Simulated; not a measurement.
# Al_H (−1) in a 128-atom cell of AlH3 (Fd-3m), part 3 of 3

Aim: the structure, spin and electronic states of Al_H in AlH3 (Fd-3m) with charge −1. The model is a cell of 128 host atoms with 1 H taken out and 1 Al put in.

Plane-wave PAW DFT, LDA, r2SCAN and PBEsol; relaxation and single points of a defect supercell at fixed charge in a uniform background.

So far. Step 3 (Single point): Under LDA at the zone centre alone, the highest filled state is spin up, spread over 63 of 128 atoms, and the lowest empty one, 0.08 eV above it, is spin down, spread over 67 of 128 atoms. Step 4 (Levels and charges at this geometry, r2SCAN): Under r2SCAN at the zone centre alone, the highest filled state is spin up, spread over 52 of 128 atoms, and the lowest empty one, 0.23 eV above it, is spin up, spread over 62 of 128 atoms.

**7. Another attempt**

Level of this step: plane-wave DFT, LDA; single point of a charged defect supercell on the structure relaxed with LDA, settings changed.

The same state is set up once more, with less care.

File qm1_M1.try1/input.yaml:

```yaml
crystal:
  lattice:
    - [0.0, 8.94912976, 8.94912976]
    - [8.94912976, 0.0, 8.94912976]
    - [8.94912976, 8.94912976, 0.0]
  atoms:
    - { symbol: Al, position: [0.06397786, 0.31226132, 0.31108746] }
    - { symbol: Al, position: [0.31228621, 0.06396443, 0.311072] }
[... 9 atom lines left out ...]
    - { symbol: H, position: [0.28124133, 0.28103903, 0.47776481] }
    - { symbol: H, position: [0.47579922, 0.27747566, 0.48060394] }
[... 1 atom line left out ...]
    - { symbol: H, position: [0.27765375, 0.47563008, 0.4805528] }
[... 3 atom lines left out ...]
    - { symbol: Al, position: [0.31362406, 0.31345835, 0.57786716] }
    - { symbol: Al, position: [0.30476185, 0.30446471, 0.80654799] }
[... 1 atom line left out ...]
    - { symbol: Al, position: [0.43760671, 0.4377065, 0.58470393] }
    - { symbol: H, position: [0.14676067, 0.34714555, 0.65618849] }
    - { symbol: H, position: [0.346552, 0.13928805, 0.86103944] }
    - { symbol: H, position: [0.34717945, 0.14660365, 0.65617579] }
    - { symbol: H, position: [0.13955179, 0.34652611, 0.86080499] }
[... 3 atom lines left out ...]
    - { symbol: H, position: [0.29733836, 0.47331779, 0.74709237] }
[... 1 atom line left out ...]
    - { symbol: H, position: [0.47349516, 0.29702236, 0.74713894] }
[... 95 atom lines left out ...]
    - { symbol: H, position: [0.97146992, 0.77584061, 0.776807] }
  host:
    repeats: [2, 2, 2]
    atoms:
      - { symbol: Al, position: [0.125, 0.625, 0.625] }
      - { symbol: Al, position: [0.625, 0.125, 0.625] }
      # ... 14 more atoms of the perfect host
total_charge: -1
basis:
  ecutwfc: 420
  xc_grid: 2
hamiltonian:
  xc: lda
  hubbard: { sites: [{ species: Al, l: p, u_eff: 40.0 }] }
kpoints:
  mp_grid: { grid: [1, 1, 1] }
magnetization:
  spin_polarized: true
  initial_magnetization: 1
  spin_locking: { lock_magnetization: hard }
scf:
  occupations: { method: fixed }
  max_iter: 50
output:
  forces: true
  eigenvalues: true
  charged_corrections:
    epsilon: 3.71
    static_epsilon: 7.72
    defect_position: [0.347455, 0.347455, 0.652545]
```

Command:

```console
$ dft run input.yaml --threads 4 --pin off --max-ram 6594MiB --backend cpu --events-out ev --progress --plain --runs-dir out
```

Numbers of over 12 decimals in the logs are rounded to 6 here.

Output:

```text
[...]
Al: projections on atomic orbitals take those of the free atom [Ne] 3s2 3p1, of charge +0.00 (hamiltonian.pseudopotentials.projection_atoms); the dataset's partial waves leave at most 3.3e-8 of an orbital's norm unspanned inside its sphere
H: projections on atomic orbitals take those of the free atom 1s1, of charge +0.00 (hamiltonian.pseudopotentials.projection_atoms); the dataset's partial waves leave at most 1.2e-11 of an orbital's norm unspanned inside its sphere
[...]
Crystal: 128 atoms, lattice volume = 1433.417 Å³
Basis set: ecut = 420 eV, 27941 PW (Γ), exchange–correlation on 180×180×180 points (8 copies of the dense FFT grid, shifted against one another)
Bands: 226, of which v1, the nominal top of the filled ones, is band 98 counted from 1 (97 counted from 0)
Symmetry: 1 space group operations
[...]
k-points: 1
[...]
Starting moments: Σ|m| = 1 μB on 128 of 128 sites
[...]
SCF iter   1: F=—  HF=-17925.052101 eV  |F-HF|=—  |Δ(HF+E_count)|=         —  Δρ=6.41e-2 (↑6.37e-2 ↓6.41e-2)  dr2=1.81e2  dr2_m=1.97e-2  M=1.000 μB ∫|m|=1.010 μB  β_m=0.30  ethr=3.10e-3  ⟨swp⟩=5.0  Hψ=1747  notcnv=0  defer=250
[...]
SCF iter  11: F=-17890.724770 eV  HF=-17890.724770 eV  |F-HF|=3.74e-9  |Δ(HF+E_count)|=   1.54e-8  Δρ=2.28e-7 (↑2.28e-7 ↓2.26e-7)  dr2=8.53e-9  dr2_m=3.11e-11  M=1.000 μB ∫|m|=1.064 μB  ethr=3.06e-11  ⟨swp⟩=2.5  Hψ=1062  notcnv=0
SCF 1 converged in 11 iterations: F = -17890.724770 eV  dr2 = 8.53e-9
[...]
SCF converged after 11 iterations
[...]
Magnetization: 1.0000 μB (98.0000 up, 97.0000 down)
Absolute magnetization: 1.0676 μB (∫|ρ↑−ρ↓|, with the PAW one-centre terms)
[...]
Per-site moments (μB) at R_I (Å): [(0.000385677, 0.703170), (0.000386765, 0.703272), (0.00229323, 0.706032), [... 125 left out ...]
Free energy (F): -17890.724770 eV
[...]
Internal energy: -17890.724770 eV  (E = F + TS)
E sigma→0 (E₀):  -17890.724770 eV
Fermi energy:    3.849463 (↑ 3.849463, ↓ 3.120839) eV
[...]
--- Forces (eV/Å), atoms counted from 1 ---
  atom   1  Al     0.03503826    -0.16204568     0.27762218
  atom   2  Al    -0.16145557     0.03686700     0.27389138
  [... 10 atoms left out ...]
  atom  13  H      1.09769965     0.16507402     0.41255981
  [... 1 atom left out ...]
  atom  15  H      0.16582508     1.09751599     0.41315404
  [... 3 atoms left out ...]
  atom  19  Al    -3.11102482    -3.11359487    -3.36002121
  atom  20  Al     3.52065957     3.52504914    -3.37000783
  [... 1 atom left out ...]
  atom  22  Al    -0.93736330    -0.93871509     5.38853449
  atom  23  H      0.44583859     0.70453470     0.62841095
  [... 1 atom left out ...]
  atom  25  H      0.70761190     0.44786834     0.62863073
  atom  26  H     -0.48620602    -0.17845163     0.79331074
  [... 3 atoms left out ...]
  atom  30  H     -0.72766910     0.38811266     0.11093614
  [... 1 atom left out ...]
  atom  32  H      0.38630679    -0.73545682     0.11419875
  [... 96 atoms left out ...]
  max |Σ_I F_I| component: 3.35e-5 eV/Å
[...]
E_corr1          = +0.497122  (monopole, q²α_M/2εL)
[...]
--- Band table (eV) ---
[...]
Occupation matrices written to <dir>
```

The job ended after 31 s (4 threads of Arm Neoverse V2, shared host; peak memory 2.1 GiB).

The run finished. A setting was moved off its sound value on purpose, so it serves as a test and not as the result.

The fault put into the input: an enormous or negative U.

What was changed: hamiltonian.hubbard = {"sites": [{"species": "Al", "l": "p", "u_eff": 40.0}]}.

From the caveats of place-levels on the LDA run of this state at the zone centre alone, each cut to its opening words:

- charge −1 (1 μB): how wide its charge is, is not read beside other atoms or cores, and a band state would take no correction
- charge −1 (1 μB): its only k-point is the zone centre, where a defect's energies can be off by tenths of an eV or more
- charge −1 (1 μB): its alignment with the host at atomic sites is doubtful: the mean over the far sites moves by +0.1313 eV from their farther parts to their nearer, more than [...]

**8. Outcome**

```
charge                                                                 : −1
total moment                                                           : 1.00 μB, locked in the input
energy gained in the first finished relaxation of this state as set up : 13.32 eV, from the randomly displaced start
largest displacement from the ideal sites (LDA)                        : 1.62 Å
neighbours of Al22 (LDA)                                               : H 2.01, H 2.02, Al 2.63, H 2.67, H 2.67, Al 2.77, H 2.79, H 2.79 Å
move of Al22 off its site                                              : 1.62 Å
highest filled state at the first k-point (LDA, zone centre alone)     : spin up, spread over 63 of 128 atoms
lowest empty state at the first k-point (LDA, zone centre alone)       : 0.08 eV above it, spin down, spread over 67 of 128 atoms
highest filled state at the first k-point (r2SCAN, zone centre alone)  : spin up, spread over 52 of 128 atoms
lowest empty state at the first k-point (r2SCAN, zone centre alone)    : 0.23 eV above it, spin up, spread over 62 of 128 atoms
```

**Reading.** At charge −1 the cell relaxes by 13.32 eV from its start (a figure that depends in part on that start) in its first finished relaxation; after the last one (LDA) atoms stand up to 1.62 Å from the ideal sites; at the first k-point (LDA, zone centre alone) the highest filled state is spread over 63 of 128 atoms and the lowest empty one lies 0.08 eV above it. place-levels (LDA) holds charge −1 at 1 μB, and puts (0/−1) at 2.72 eV and (−1/−2) at 2.90 eV (with band filling) above the valence top, with a gap of 2.85 eV. The energy fell by 13.318 eV from the randomly displaced start; against the sites as typed, Al22 ends farthest off, by 1.62 Å, once the mean shift is taken out. Al22 ends 1.62 Å from where it was put, so the defect's name tells the start alone. Under LDA the spin or a carrier reads as spread out; as far as it is, those hyperfine couplings shrink as the cell grows and aren't those of a centre alone. Under r2SCAN at the zone centre alone the largest force component on this structure is 0.17 eV/Å, so it isn't at rest in these settings. Under r2SCAN the spin or a carrier reads as spread out; as far as it is, those hyperfine couplings shrink as the cell grows and aren't those of a centre alone. Limits (LDA results): sampling at the zone centre alone can move energies of charged and open-shell states by tenths of an eV or more in cells of this size; LDA makes the gap too small and tends to spread out bound carriers.

[Logs are printed without paths, hosts, clocks, repeated set-up lines and the standing remarks that a program may print on its own settings, such as how far it seeks lower states.]

[Hosts, paths, dates, database ids (printed as entryN), source tags and the programs' standing remarks are cut or masked in the printed files.]

[A defect's name tells the site on which it was built; relaxed atoms can leave that site.]

[For some hosts the program warned that the k-mesh of the response run may be too coarse for force constants and the static dielectric constant; such warnings are not shown here.]
